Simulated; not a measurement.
# Simulated XPS, UPS and emission spectra of RbScS2, part 2 of 4

What would valence photoemission of RbScS2 look like, and what sets its shape?

DFT, r2SCAN, plane-wave PAW, default files, scalar-relativistic (the session's first sound run).

So far: The structure; Self-consistent run, DOS and bands.

## 2. Self-consistent run, DOS and bands (continued)

Maxima picked by a test of local sharpness, so broad peaks and shoulders can be missing; peaks within 0.45 eV of a curve's cut are left out. Valence peaks, by row:

```
photon energy (eV)  binding energy (eV)  height (% of the maximum within 13 eV)  main shell  its share (%)
              21.2                2.797                                   64.33        S 3p          87.04
              21.2                1.697                                     100        S 3p          76.21
              40.8                 11.7                                   48.13        S 3s          49.82
              40.8                10.65                                     100       Rb 4p          92.97
              40.8                2.797                                   23.42       Sc 3d          66.52
              40.8                1.697                                   55.33       Sc 3d          82.77
              1487                27.15                                   95.15       Rb 4s          98.58
              1487                 11.7                                   51.99        S 3s          69.41
              1487                10.65                                     100       Rb 4p          92.35
              1487                2.797                                   9.541        S 3p          82.63
              1487                1.697                                   11.66        S 3p          91.99
              2150                27.15                                     112       Rb 4s          99.03
              2150                 11.7                                   52.65        S 3s          69.86
              2150                10.65                                     100       Rb 4p          92.26
              2150                2.797                                    6.99        S 3p           76.6
              2150                1.697                                       8        S 3p          91.09
              5415                27.15                                   208.1       Rb 4s          99.62
              5415                 11.7                                   60.77        S 3s             74
              5415                10.65                                     100       Rb 4p          90.62
              5415                2.847                                   4.305        S 3p          49.58
```

The intensity has structure finer than the step of the table below, so its rows give means over 2 eV, whole bins alone (the curve runs from -28.9 to 1.38 eV). Peaks (eV: height): Sc L-alpha -11.7: 19.1, -1.7: 98.8; S K-beta -1.6: 99.9; S K-beta, E along x -1.6: 105; S K-beta, E along y -1.6: 105; S K-beta, E along z -2.8: 77.8, -1.6: 89.4.

Shapes are the site's partial DOS without matrix elements, which overweights lines from ligand s bands. Table of intensity by emission energy less the core level's binding energy, zero at the valence-band maximum; means over each step; values in % of the unpolarised maximum:

```
emission energy less the core level's binding energy (eV)  Sc L-alpha  S K-beta  S K-beta, E along x  S K-beta, E along y  S K-beta, E along z   S L2,3
                                                      -26      0.0264     0.111                0.102                0.102                0.129  0.00584
                                                      -24      0.0121    0.0628               0.0620               0.0620               0.0643  0.00537
                                                      -22      0.0148    0.0698               0.0691               0.0691               0.0713  0.00753
                                                      -20      0.0197    0.0844               0.0834               0.0834               0.0863   0.0116
                                                      -18      0.0286     0.107                0.105                0.105                0.110   0.0202
                                                      -16      0.0493     0.143                0.140                0.140                0.149   0.0450
                                                      -14       0.148     0.217                0.208                0.208                0.236    0.219
                                                      -12        6.79     0.738                0.619                0.619                0.975     36.1
                                                      -10        2.34      1.16                0.924                0.924                 1.63     9.36
                                                       -8       0.169     0.780                0.771                0.771                0.798   0.0780
                                                       -6       0.298      1.85                 1.87                 1.87                 1.82   0.0296
                                                       -4        7.06      19.1                 19.7                 19.7                 17.9    0.338
                                                       -2        48.0      79.6                 80.5                 80.5                 78.0    0.875
                                                        0        5.83      30.0                 28.2                 28.2                 33.8    0.126
```

Window up to 8.2 eV. Shell moments, by row:

```
element  shell  occupied states an atom  centre of occupied part (eV)  rms width of occupied part (eV)  centre up to the window's top (eV)  rms width up to the window's top (eV)
     Rb     4s                    1.938                        -27.14                           0.0363                              -27.14                                 0.0363
     Rb     5s                    0.324                        -10.28                            8.512                               2.293                                  7.853
     Rb     4p                    5.884                        -10.77                           0.4861                              -10.77                                 0.4861
     Rb    5p*                   0.1652                        -2.134                            1.871                               6.108                                  2.353
     Sc     4s                   0.4965                        -7.735                            5.064                             0.01763                                  8.234
     Sc     3p                    5.941                        -28.61                          0.02925                              -28.61                                0.02925
     Sc    4p*                   0.1312                        -3.416                            3.768                               6.147                                  2.498
     Sc     3d                    1.591                        -3.238                            3.446                               2.768                                  3.124
      S     3s                     1.75                        -11.37                            1.897                              -9.681                                  5.416
      S     3p                    5.014                        -2.025                            2.238                              -1.163                                  3.121
```

The spectra weight each projected shell by its atomic cross section (Dirac–Hartree–Slater) and angular factor, for linear light with the analyser at 0° from the polarisation. Broadening, on top of any smearing of the DOS itself: a Gaussian of 0.1 eV and a Lorentzian of 0.2 eV plus 0 times the binding energy (full widths), Fermi edge at 300 K. Curves are cut 10 eV under the photon energy, above any shell that the free atom's threshold puts out of reach, or at the lower edge of the window: 9.1 eV at 21.2 eV, 27.5 eV at 40.8 eV, 28.9 eV at 1486.7 eV, 28.9 eV at 2150 eV and 28.9 eV at 5414.7 eV. A star in tables and legends marks shells that hold the states left over by the projection (0.5 % of the filled ones), a stand-in for orbitals that the files don't project on. Dipole terms alone, which is rough above 3 keV; no background, satellites or final-state effects.

How the area divides among the shells (%):

```
shell  21.2 eV  40.8 eV  1486.7 eV  2150 eV  5414.7 eV
Rb 4s      0.0      1.5       14.7     18.5       32.9
Rb 4p      0.0     44.5       32.9     35.1       32.7
Sc 3p      0.0      0.0       28.0     22.9       11.4
Sc 3d     15.1     30.3        0.2      0.1        0.0
 S 3s      0.0     13.8       15.5     16.8       19.6
 S 3p     84.6      9.3        8.1      5.9        2.3
```

Cross sections used, in Mb an electron:

```
shell  21.2 eV  40.8 eV  1486.7 eV  2150 eV  5414.7 eV
Rb 4s        -    0.043     0.0017   8.6e-4     1.3e-4
Rb 4p        -     0.44     0.0014   6.2e-4     5.6e-5
Sc 3p        -        -     0.0015   5.1e-4     2.8e-5
Sc 3d      3.1      1.8     5.7e-5   1.3e-5     2.6e-7
 S 3s        -     0.21     9.8e-4   4.3e-4     4.3e-5
 S 3p      1.1     0.14     2.5e-4   8.0e-5     3.5e-6
```

At this level the gap is 2.10 eV on the path.

## 3. With spin–orbit coupling

This step: DFT, r2SCAN, plane-wave PAW, default files, with spin-orbit coupling.

Spin–orbit coupling splits and shifts levels of heavy atoms, so the bands are solved again with spinors.

Input file input.yaml:

```yaml
crystal:
  lattice:
    - [1.91495, 1.105596898, 7.552]
    - [-1.91495, 1.105596898, 7.552]
    - [0.0, -2.211193796, 7.552]
  atoms:
    - { symbol: Rb, position: [0.0, 0.0, 0.0] }
    - { symbol: Sc, position: [0.5, 0.5, 0.5] }
    - { symbol: S, position: [0.77189, 0.77189, 0.77189] }
    - { symbol: S, position: [0.22811, 0.22811, 0.22811] }
kpoints:
  mp_grid: { grid: [8, 8, 8] }
  band_path:
    path:
      - [[0.0, 0.0, 0.0], [0.5, 0.5, 0.5], [0.819045, 0.180955, 0.5]]
      - [[0.5, -0.180955, 0.180955], [0.5, 0.0, 0.0], [0.0, 0.0, 0.0], [0.340477, -0.340477, 0.0]]
      - [[0.659523, 0.0, 0.340477], [0.5, 0.0, 0.5], [0.0, 0.0, 0.0]]
    npoints: 12
scf:
  occupations: { method: fermi_dirac, width: 0.02 }
  n_extra_bands: 24
hamiltonian:
  xc: r2scan
  pseudopotentials: { kind: paw_fr }
output:
  forces: true
  stress: true
  dos:
    projected: true
    de: 0.05
    e_range: [-30, 12]
    nscf_kmesh: { grid: [14, 14, 14] }
    method: { smearing: { sigma: 0.08, scheme: gaussian } }
  fatbands: true
magnetization:
  noncollinear: true
  spin_orbit: true
```

Launch:

```console
> dft run input.yaml --threads 2 --pin off --max-ram 4096MiB --backend cpu --events-out ev --progress --plain --runs-dir out
```

Numbers of over 12 decimals in the logs are rounded to 6 here.

What it wrote:

```text
[...]
non-collinear run that drives no moment, with spin-orbit: no starting moment large enough to seed its density (crystal.atoms[].spin), no starting occupations that ask for one, no magnetisation constraint and no magnetic field, so the semilocal B_xc is pinned to zero
Crystal: 4 atoms, lattice volume = 95.933 Å³
Basis set: ecut = 500 eV, 2391 PW (Γ), FFT grids on a1−a3, a2−a3, a3, exchange–correlation on 120×120×240 points (64 copies of the dense FFT grid, shifted against one another)
Bands: 56, of which v1, the nominal top of the filled ones, is band 32 counted from 1 (31 counted from 0)
Symmetry: 12 space group operations + 12 with time reversal
[...]
k-points: 65 of 512
Projection manifold: j_resolved (fully-relativistic pseudo-atomic orbitals)
[...]
SCF iter   1: F=—  HF=-7232.971145 eV  |F-HF|=—  |Δ(HF+E_count)|=         —  Δρ=2.86e-2  dr2=1.63e0  dr2_τ=8.77e-3  dr2_m=0.00e0 (ungated)  ethr=3.10e-3  |M|=0.00e0 ∫|m|=0.00e0 μB  |m|>n=0.0e0 m-floor=0.0e0 τ_xc=0.0e0  β_m=0.30  ⟨swp⟩=7.3  Hψ=9161  notcnv=0  defer=566
[...]
spin=Noncollinear: Resta preconditioning applied to the charge; magnetization (m_x, m_y, m_z) channels mix plain (no charge-response kernel on spin).
SCF iter   2: F=—  HF=-7232.914563 eV  |F-HF|=—  |Δ(HF+E_count)|=   5.66e-2  Δρ=2.00e-2  dr2=5.64e-1  dr2_τ=2.56e-3  dr2_m=0.00e0 (ungated)  ethr=3.10e-3  |M|=0.00e0 ∫|m|=0.00e0 μB  |m|>n=0.0e0 m-floor=0.0e0 τ_xc=0.0e0  β_m=0.51  ⟨swp⟩=2.0  Hψ=2357  notcnv=0  defer=1136
[...]
SCF iter   8: F=-7232.912633 eV  HF=-7232.912633 eV  |F-HF|=1.13e-8  |Δ(HF+E_count)|=   2.06e-7  Δρ=4.10e-6  dr2=1.63e-8  dr2_τ=2.13e-10  dr2_m=0.00e0 (ungated)  ethr=3.13e-10  |M|=0.00e0 ∫|m|=0.00e0 μB  |m|>n=0.0e0 m-floor=0.0e0 τ_xc=0.0e0  ⟨swp⟩=13.6  Hψ=11757  notcnv=0
SCF 1 converged in 8 iterations: F = -7232.912633 eV  dr2 = 1.63e-8
[...]
NSCF: frozen V_eff on 87 k-points
[...]
SCF converged after 8 iterations
Magnetization: |M| = 0.0000 μB,  M = (+0.0000, +0.0000, +0.0000) μB
Absolute magnetization: 0.0000 μB (∫|m|)
  site 0: m = (+0.0000, +0.0000, +0.0000) μB, |m| = 0.0000 μB  (R = 1.34 Å)
  site 1: m = (+0.0000, +0.0000, +0.0000) μB, |m| = 0.0000 μB  (R = 1.08 Å)
  site 2: m = (+0.0000, +0.0000, +0.0000) μB, |m| = 0.0000 μB  (R = 1.08 Å)
  site 3: m = (+0.0000, +0.0000, +0.0000) μB, |m| = 0.0000 μB  (R = 1.08 Å)
Free energy (F): -7232.912633 eV
[...]
Internal energy: -7232.912633 eV  (E = F + TS)
E sigma→0 (E₀):  -7232.912633 eV
Fermi energy:    7.287243 eV
[...]
--- Forces (eV/Å), atoms counted from 1 ---
  atom   1  Rb     0.00000000     0.00000000    -0.00000000
  atom   2  Sc     0.00000000     0.00000000    -0.00000000
  atom   3  S      0.00000000     0.00000000    -0.00196199
  atom   4  S      0.00000000    -0.00000000     0.00196199
  max |Σ_I F_I| component: 2.31e-18 eV/Å
--- Stress (GPa, compression-positive) ---
        0.827663       0.000000       0.000000
        0.000000       0.827663       0.000000
        0.000000       0.000000       0.782338
  P = ⅓ Tr σ = 0.8126 GPa (8.126 kbar)
--- Band table (eV; the first three rows and the last of 65) ---
  k-point 0: bands = [... 28 lower, 6.1977, 6.1977, 6.2562, 6.2562, 9.0919, 9.0919, 9.0933, 9.0933, ... 20 higher]
  k-point 1: bands = [... 28 lower, 5.8936, 5.8936, 5.9952, 5.9952, 9.0747, 9.0747, 9.3591, 9.3591, ... 20 higher]
  k-point 2: bands = [... 28 lower, 5.5344, 5.5344, 5.7188, 5.7188, 8.8972, 8.8972, 9.7824, 9.7824, ... 20 higher]
  k-point 64: bands = [... 28 lower, 6.1071, 6.1071, 6.1680, 6.1680, 9.1104, 9.1104, 9.1116, 9.1116, ... 20 higher]
```

The job ended after 6.1 min (2 threads of Arm Neoverse V2, shared host; peak memory 2 GiB).

This step gave:

```
free energy                                    : -7232.9126 eV
Fermi energy                                   : 7.287 eV
gap on the k-mesh                              : 2.070 eV
share of occupied states in no projected shell : 0.0052 of the occupied states in the window
gap on the path                                : 2.070 eV
least direct gap on the path                   : 2.836 eV
```

The electronic bands at the labelled points (eV, zero at the valence-band maximum; v1 is the highest filled band, c1 the lowest empty one):

```
     point     v4     v3     v2     v1    c1    c2    c3    c4
         Γ  -0.06  -0.06   0.00   0.00  2.84  2.84  2.84  2.84
   halfway  -0.10  -0.10  -0.04  -0.04  2.85  2.85  2.85  2.85
         T  -0.15  -0.15  -0.09  -0.09  2.85  2.85  2.85  2.85
   halfway  -1.01  -1.01  -0.59  -0.59  2.98  2.98  3.04  3.04
        H2  -1.49  -1.49  -1.46  -1.46  3.09  3.09  3.67  3.67
jump to H0  -1.49  -1.49  -1.46  -1.46  3.09  3.09  3.67  3.67
   halfway  -1.42  -1.42  -1.38  -1.38  2.89  2.89  3.74  3.74
         L  -1.48  -1.48  -1.21  -1.21  2.40  2.40  3.81  3.81
   halfway  -0.72  -0.72  -0.54  -0.54  2.64  2.64  3.53  3.53
         Γ  -0.06  -0.06   0.00   0.00  2.84  2.84  2.84  2.84
   halfway  -1.15  -1.15  -0.66  -0.66  3.05  3.05  3.27  3.27
        S0  -1.51  -1.51  -1.44  -1.44  3.10  3.10  3.68  3.68
jump to S2  -1.51  -1.51  -1.44  -1.44  3.10  3.10  3.68  3.68
   halfway  -1.48  -1.48  -1.25  -1.25  2.58  2.58  3.76  3.76
         F  -1.12  -1.12  -1.05  -1.05  2.07  2.07  3.80  3.80
   halfway  -0.77  -0.77  -0.70  -0.70  2.65  2.65  3.52  3.52
         Γ  -0.06  -0.06   0.00   0.00  2.84  2.84  2.84  2.84
```

Of the projections kept (Rb s, Rb p, Sc s, Sc d, S s, S p, not projected), the largest for each band there; the rest of the weight can lie on other orbitals:

```
point        v4        v3        v2        v1         c1         c2         c3         c4
    Γ  S p 0.99  S p 0.99  S p 0.99  S p 0.99  Sc d 0.97  Sc d 0.97  Sc d 0.97  Sc d 0.97
    T  S p 0.98  S p 0.98  S p 0.98  S p 0.98  Sc d 0.97  Sc d 0.97  Sc d 0.97  Sc d 0.97
   H2  S p 0.81  S p 0.81  S p 0.82  S p 0.82  Sc d 0.91  Sc d 0.91  Sc d 0.84  Sc d 0.84
   H0  S p 0.81  S p 0.81  S p 0.82  S p 0.82  Sc d 0.91  Sc d 0.91  Sc d 0.84  Sc d 0.84
    L  S p 0.75  S p 0.75  S p 0.97  S p 0.97  Sc d 0.84  Sc d 0.84  Sc d 0.99  Sc d 0.99
    Γ  S p 0.99  S p 0.99  S p 0.99  S p 0.99  Sc d 0.97  Sc d 0.97  Sc d 0.97  Sc d 0.97
```

The DOS has structure finer than the step of the table below, so its rows give means over 1 eV, whole bins alone (the curve runs from -28.9 to 8.15 eV). Peaks (eV: height): total -28.4: 22.1, -27.1: 11.0, -11.1: 9.29, -1.7: 10.1; S 3p -2.8: 5.44, -1.7: 7.76, -1.1: 4.23, 4.8: 1.50; Rb 4p -12.0: 2.45, -11.1: 5.88, -10.5: 6.22, -10.2: 7.11; S 3s -12.0: 3.17, -11.6: 4.27, -11.1: 2.97, -10.5: 0.674; Sc 3d -1.7: 2.09, 3.0: 3.23, 3.8: 8.34, 4.8: 4.49.

* holds the states left over by the projection beside any projected weight of its own, shared among the starred shells. DOS against E, zero at the valence-band maximum; means over each step; 7 of 11 lines; values in states/eV/cell:

```
E (eV)  total     S 3p   Rb 4p     S 3s    Sc 3d    Sc 4s    Rb 5s
   -28   2.46   0.0164       0  0.00416   7.2e-4  0.00114  0.00101
   -27   2.00  0.00997  2.3e-4   5.0e-4  0.00133  0.00249   0.0474
   -26      0        0       0        0        0        0        0
   -25      0        0       0        0        0        0        0
   -24      0        0       0        0        0        0        0
   -23      0        0       0        0        0        0        0
   -22      0        0       0        0        0        0        0
   -21      0        0       0        0        0        0        0
   -20      0        0       0        0        0        0        0
   -19      0        0       0        0        0        0        0
   -18      0        0       0        0        0        0        0
   -17      0        0       0        0        0        0        0
   -16      0        0       0        0        0        0        0
   -15      0        0       0        0        0        0        0
   -14      0        0       0        0        0        0        0
   -13  0.165   7.0e-4  0.0209   0.0952   3.1e-4   0.0442  0.00342
   -12   3.72   0.0243   0.980     2.26    0.131    0.177    0.129
   -11   3.26   0.0342    2.34    0.789   0.0595   0.0194  0.00759
   -10   2.86   0.0394    2.54    0.247   0.0170  0.00870  0.00162
    -9      0        0       0        0        0        0        0
    -8      0        0       0        0        0        0        0
    -7      0        0       0        0        0        0        0
    -6      0        0       0        0        0        0        0
    -5      0        0       0        0        0        0        0
    -4  0.171    0.124       0  0.00164   0.0205   0.0201  0.00315
    -3   3.51     2.79       0   0.0594    0.339    0.179   0.0659
    -2   4.25     3.33       0   0.0148    0.759   0.0306   0.0333
    -1   3.54     3.15       0   0.0203    0.247   0.0110   0.0267
     0  0.523    0.491       0  0.00111   0.0151   8.7e-4  0.00354
     1      0        0       0        0        0        0        0
     2  0.437   0.0296       0  0.00218    0.343  0.00803   0.0121
     3   2.62    0.188       0  0.00849     2.20   0.0262   0.0534
     4   3.75    0.274       0   0.0731     3.04   0.0337    0.155
     5   4.53    0.709       0    0.162     2.29  0.00876    0.270
     6   1.71   0.0758       0   0.0214    0.122  0.00505    0.289
     7   2.07   0.0781       0   0.0626   0.0537    0.183    0.238
```

The two runs compared:

```
                         quantity  this run  base run  difference
             gap on the path (eV)    2.0698    2.1023     -0.0325
least direct gap on the path (eV)    2.8357    2.8692     -0.0335
           gap on the k-mesh (eV)    2.0698    2.1023     -0.0325
```

One result that differs is the gap on the path, 2.07 eV against 2.10 eV.

[end of part 2 of 4]

[Logs are printed without paths, hosts, clocks, repeated set-up lines and the standing remarks that a program may print on its own settings, such as how far it seeks lower states.]

[Hosts, paths, dates, database ids (printed as entryN), source tags and the programs' standing remarks are cut or masked in the printed files.]

[Maps of the electrostatic potential energy from the program leave out the sawtooth potential of an applied field or a dipole correction, so their vacuum need not be flat; work functions include it.]

[Peak lists hold at most the 14 tallest peaks of each spectrum; further lines can be left out.]
